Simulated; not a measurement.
# F_i (void) in ZnO (P6_3mc), charge −1, part 2 of 2

Wanted: the geometry of F_i (void) at charge −1 in ZnO (P6_3mc), and the states that it brings. We take a cell of 72 host atoms with 1 F put in.

Plane-wave PAW DFT, r2SCAN; relaxation and single points of a defect supercell at fixed charge in a uniform background.

So far: The starting structure; Relaxation, r2SCAN.

## 3. Levels and charges at this geometry

Level of this step: plane-wave PAW DFT, r2SCAN; single point of a charged defect supercell on the structure relaxed with r2SCAN; PAW set soft_1.

Defect states can disperse in a cell of this size, so the energy is taken again at a 2×2×2 shifted mesh, on the relaxed structure. This run also reports how far each state near the gap is spread.

The sampling is now a 2×2×2 shifted mesh.

qm1.point/input.yaml reads:

```yaml
crystal:
  checkpoint: "../qm1.relax.run"
  host: checkpoint
total_charge: -1
basis:
  ecutwfc: 500
  xc_grid: 2
hamiltonian:
  xc: r2scan
  pseudopotentials: { kind: paw, paw: { folder: soft_1 } }
kpoints:
  mp_grid: { grid: [2, 2, 2], shift: [0.5, 0.5, 0.5] }
scf:
  occupations: { method: fermi_dirac, width: 0.01 }
  max_iter: 60
output:
  forces: true
  eigenvalues: true
  charged_corrections:
    epsilon: [5.3, 5.3, 5.34]
    static_epsilon: [10.07, 10.07, 10.93]
    defect_position: [0.666667, 0.666667, 0.095078]
  eigenstates: { localisation: true }
  populations: true
  band_densities: [{ bands: [v1, v1] }, { bands: [c1, c1] }]
  write_density: true
  write_potential: true
  volumetric_format: npy
  elf: true
checkpoint:
  read: "../qm1.relax.run"
  write: "../qm1.point.run"
  compress: false
  write_wavefunctions: false
  write_every: 100000
```

Started as:

```sh
$ dft run input.yaml --threads 4 --pin off --max-ram 15073MiB --backend cpu --events-out ev --progress --plain --runs-dir out
```

Numbers of over 12 decimals in the logs are rounded to 6 here.

What it wrote:

```text
[...]
crystal.checkpoint: the structure is that of <dir>, a `relax` run, at its step 5: its result, under r2scan at a charge of -1 e; 73 atoms read, 0 with a starting moment; crystal.structure_sha256 for this input is
[...]
Crystal: 73 atoms, lattice volume = 850.248 Å³
Basis set: ecut = 500 eV, 21561 PW (Γ), exchange–correlation on 144×144×160 points (8 copies of the dense FFT grid, shifted against one another)
Bands: 401, of which v1, the nominal top of the filled ones, is band 328 counted from 1 (327 counted from 0)
Symmetry: 1 space group operations
[...]
k-points: 4 of 8 (time reversal used)
[...]
Stability of the state it starts from, as read at its close in the unpolarized treatment: not read negative (Ritz values of 1 − χ₀K, real part plus size of imaginary part, from 1.1 to 1.2, by its mixing steps under no symmetry)
[...]
SCF iter   7: F=-141017.387490 eV  HF=-141017.387490 eV  |F-HF|=3.66e-8  |Δ(HF+E_count)|=   1.30e-8  Δρ=3.23e-6  dr2=6.58e-8  dr2_τ=4.33e-9  ethr=1.52e-11  ⟨swp⟩=6.0  Hψ=10800  notcnv=0
SCF 1 converged in 7 iterations: F = -141017.387490 eV  dr2 = 6.58e-8
[...]
SCF converged after 7 iterations
Free energy (F): -141017.387490 eV
[...]
Internal energy: -141017.387490 eV  (E = F + TS)
E sigma→0 (E₀):  -141017.387490 eV
Fermi energy:    8.018497 eV
[...]
--- Forces (eV/Å), atoms counted from 1 ---
  atom   1  Zn    -0.00687260     0.00471216     0.01261390
  atom   2  Zn     0.00609449    -0.00789563     0.00809428
  [... 30 atoms left out ...]
  atom  33  Zn    -0.00112185     0.00840417     0.01692843
  atom  34  Zn     0.00771846    -0.00720235     0.00685019
  [... 1 atom left out ...]
  atom  36  O     -0.00154126     0.01097556    -0.01057688
  [... 4 atoms left out ...]
  atom  41  Zn    -0.00169406     0.00580259     0.00611055
  [... 16 atoms left out ...]
  atom  58  Zn     0.00566202    -0.00560529     0.01699092
  [... 1 atom left out ...]
  atom  60  O      0.01069650    -0.00856675    -0.00692975
  [... 4 atoms left out ...]
  atom  65  Zn    -0.00476744     0.00394011     0.01441252
  atom  66  Zn     0.00785087    -0.00649085     0.01101858
  [... 1 atom left out ...]
  atom  68  O     -0.00824269    -0.00674480    -0.01163037
  [... 4 atoms left out ...]
  atom  73  F      0.00446769    -0.00024460    -0.00009505
  max |Σ_I F_I| component: 1.93e-3 eV/Å
[...]
F Makov-Payne    = n/a  (the rows are of the electrons' constant alone; dft place-levels tells what screens the charge)
[...]
--- Band table (eV) ---
[...]
[... further k-points left out ...]
--- Löwdin populations: 73 sites ---
  site symbol       q [e]
     0     Zn     10.5200
     1     Zn     10.5198
  [... 30 atoms left out ...]
    32     Zn     10.5234
    33     Zn     10.5150
  [... 1 atom left out ...]
    35      O      7.3125
  [... 4 atoms left out ...]
    40     Zn     10.5237
  [... 16 atoms left out ...]
    57     Zn     10.5151
  [... 1 atom left out ...]
    59      O      7.3124
  [... 4 atoms left out ...]
    64     Zn     10.5234
    65     Zn     10.5150
  [... 1 atom left out ...]
    67      O      7.3125
  [... 4 atoms left out ...]
    72      F      7.7463
  spilling = 0.009164 (of n_electrons = 656.000000)
--- Band densities, each state counted as filled ---
  window                                       electrons  max residual (eV)  cut levels
  bands: [v1, v1]                               2.000000             1.7e-9           0
  bands: [c1, c1]                               2.000000             2.7e-5           0
```

The job ended after 3.1 min (4 threads of Arm Neoverse V2, shared host; peak memory 7.5 GiB; 12 min of CPU time).

Under r2SCAN at a 2×2×2 shifted mesh the largest force component on this structure is 0.02 eV/Å.

From eigenstates.tsv, first k-point; energies on the run's zero. The participation number counts the atoms that a state is spread over, of 73; bands count from 0.

```tsv
spin	band	energy (eV)	occupation	participation	largest share on	share
both	322	6.601	2.00	51.7	O68	0.05
both	323	6.640	2.00	45.5	O47	0.05
both	324	6.668	2.00	44.4	O71	0.06
both	325	6.748	2.00	31.2	F73	0.08
both	326	6.763	2.00	54.1	O39	0.04
both	327	6.845	2.00	52.7	O60	0.05
both	328	9.676	0.00	71.2	O3	0.02
both	329	10.525	0.00	58.9	O27	0.02
both	330	10.603	0.00	59.3	Zn38	0.03
both	331	10.844	0.00	69.4	O3	0.02
both	332	11.440	0.00	56.5	O23	0.03
```

Under r2SCAN at the first k-point of a 2×2×2 shifted mesh, the highest filled state is spread over 53 of 73 atoms, and the lowest empty one, 2.83 eV above it, is spread over 71 of 73 atoms.

Löwdin populations of the atoms near the centre, and their excess over far atoms of the same element, which can also hold differences between inequivalent host sites (the log counts sites from 0):

```tsv
atom	distance from the centre (Å)	electrons	excess
F73	0.16	7.746	-
Zn58	2.08	10.515	-0.005
Zn34	2.09	10.515	-0.005
Zn66	2.09	10.515	-0.005
O60	2.29	7.312	-0.010
O68	2.29	7.312	-0.010
O36	2.29	7.313	-0.010
Zn65	2.40	10.523	0.003
```

Smooth density of the highest filled band in the ac plane at fractional y = 0.667, through the centre, with atoms of F within 0.45 Å of it.

Ten steps, logarithmic in the rise over the least value, from '_' (0.00 × 1e-2 Å⁻³) to '@' (2.25 × 1e-2 Å⁻³), each cell a mean:
```
____::--------..____..::--====--..______::--====--::__
__..::======--::____..--==++++==::____..--==++++==::..
____..------::..____..::======--::______::======--::__
________..____________..........__________..::....____
______________________________________________________
______........__________........__________........____
____..::--::::..______..::--::::..______..::----::..__
____::------::..____..::--====::..______::--====--..__
____....::::..________..::----..________..::----::..__
__________________________..__________________________
______________________________________________________
____..........________......::..________..........____
____..::----::..______::------::..______..------::..__
____::--====::..______::======--..______::--====--..__
____..::::::..________..::----::________..::----::..__
______________________________________________________
______..______________..........________..........____
____..::::::..______..::------::..______::--------::__
__..::======--::____..==++++==--..____..--==++++==--..
__..--==++++==::____..--++**++--........::==**++==::__
__..::--==----..____..::--==--::::==**++::--====--..__
______......____________......::++@@@@%%==........____
________________________......::**@@@@##--..__....____
____..........________..::::::..::====::......::::____
```
Columns run along a (9.7 Å), rows up along c (10.4 Å). Atoms in or near the plane, at fractional coordinates: F at (0.67, 0.08).

Smooth density of the lowest empty band in the ac plane at fractional y = 0.667, through the centre, with atoms of F within 0.45 Å of it.

Ten steps, logarithmic in the rise over the least value, from '_' (0.23 × 1e-3 Å⁻³) to '@' (8.68 × 1e-3 Å⁻³), each cell a mean:
```
****++==--==++********++========--::..::--======++****
**++++========++**++++==--========================++++
****++++====++******++========++++++++++++========++++
####************##******++++++**************++++++****
########################********##########********####
######**++++**##########**++++**##########**++++**####
##****++====++****##****++====++**********++====++****
****++========++******++========++******++========++**
******++++++++********++++====++**********++====++****
########****##########************######**********####
##########################****##############****######
######******############**++****##########**++****####
##****++====++**####**++==--==++**####****==--==++**##
****++======++********++======++********++========++**
****++++====++********++======++********++++====++****
####**********######******++******######****++++******
######################**********##########**********##
######********######******++++****######****++++******
******++====++********++++====++++++****++======++++**
****++========++****++++====------------------====++++
******++++++++**********++====::__--==::..--==++++****
######********########******++::==%%@@##..--++******##
########################****++----@@@@##..==****######
######**++**##########****++++==__--==..::==++****####
```
Columns run along a (9.7 Å), rows up along c (10.4 Å). Atoms in or near the plane, at fractional coordinates: F at (0.67, 0.08).

ELF in the ac plane at fractional y = 0.667, through the centre, with atoms of F within 0.45 Å of it. It is the smooth field of the valence electrons, not physical close to the nuclei.

Ten even steps from '0' (0.01) to '9' (0.78), each cell a mean:
```
001233210001222101210122210
002455310002454200001344310
001344200002444200001344310
000111000000111000000111100
000111100000111100000111000
001111110001111100001111110
002333210001232210001232210
002455310002454310002454310
001344200001344200001344200
000111000000111000000111000
000111100000111000000111000
001111110001111110001111110
001233210001232210001232210
002455310002455310002455310
001354200001344200001344200
000111000000111000000111000
000111100000111100000111100
001111100001111100001111110
001232210002222100001122210
002454310002332103420134310
001344200001221159983022200
000111000000000399897101000
000111100000110289896101100
001111110001111048862011100
```
Columns run along a (9.7 Å), rows up along c (10.4 Å). Atoms in or near the plane, at fractional coordinates: F at (0.67, 0.08).

From the caveats of place-levels on the r2SCAN run of this state at a 2×2×2 shifted mesh, each cut to its opening words:

- charge −1: it parts from the run at its places by a charge that spreads by about 3.3 Å along one vector (1.5 Å or more is wide), by its potential at epsilon [5.3, 5.3, [...]
- charge −1: its displacements don't fall off away from the defect: farther atoms stand 0.038 Å off the host's places

## 4. Summary of results

```
charge                                                                 : −1
total moment                                                           : none, the run has no spin polarisation
energy gained in the first finished relaxation of this state as set up : 2.49 eV, from the start as set up
largest displacement from the places given at the start                : 0.18 Å
neighbours of F73                                                      : Zn 2.02, Zn 2.02, Zn 2.02, O 2.37, O 2.37, O 2.37 Å
highest filled state at the first k-point                              : spread over 53 of 73 atoms
lowest empty state at the first k-point                                : 2.83 eV above it, spread over 71 of 73 atoms
```

**Reading.** At charge −1 the cell relaxes by 2.49 eV from its start (a figure that depends in part on that start) in its first finished relaxation; after the last one (r2SCAN) atoms stand up to 0.18 Å from the places given at the start; at the first k-point the highest filled state is spread over 53 of 73 atoms and the lowest empty one lies 2.83 eV above it. place-levels (r2SCAN) holds charge −1 at 0 μB, and puts (0/−1) at 0.10 eV above the valence top, with a gap of 1.23 eV. The energy fell by 2.492 eV from the randomly displaced start; against the sites as typed, O68 ends farthest off, by 0.18 Å, once the mean shift is taken out. Against a neutral run at the same places, place-levels reads the difference in charge as wide (3.34 Å where it is widest against the cell, wide from 1.46 Å); the carrier so read can be that of either run. Limits: r2SCAN makes the gap too small and tends to spread out bound carriers.

[Logs are printed without paths, hosts, clocks, repeated set-up lines and the standing remarks that a program may print on its own settings, such as how far it seeks lower states.]

[Hosts, paths, dates, database ids (printed as entryN), source tags and the programs' standing remarks are cut or masked in the printed files.]

[A defect's name tells the site on which it was built; relaxed atoms can leave that site.]

[For some hosts the program warned that the k-mesh of the response run may be too coarse for force constants and the static dielectric constant; such warnings are not shown here.]
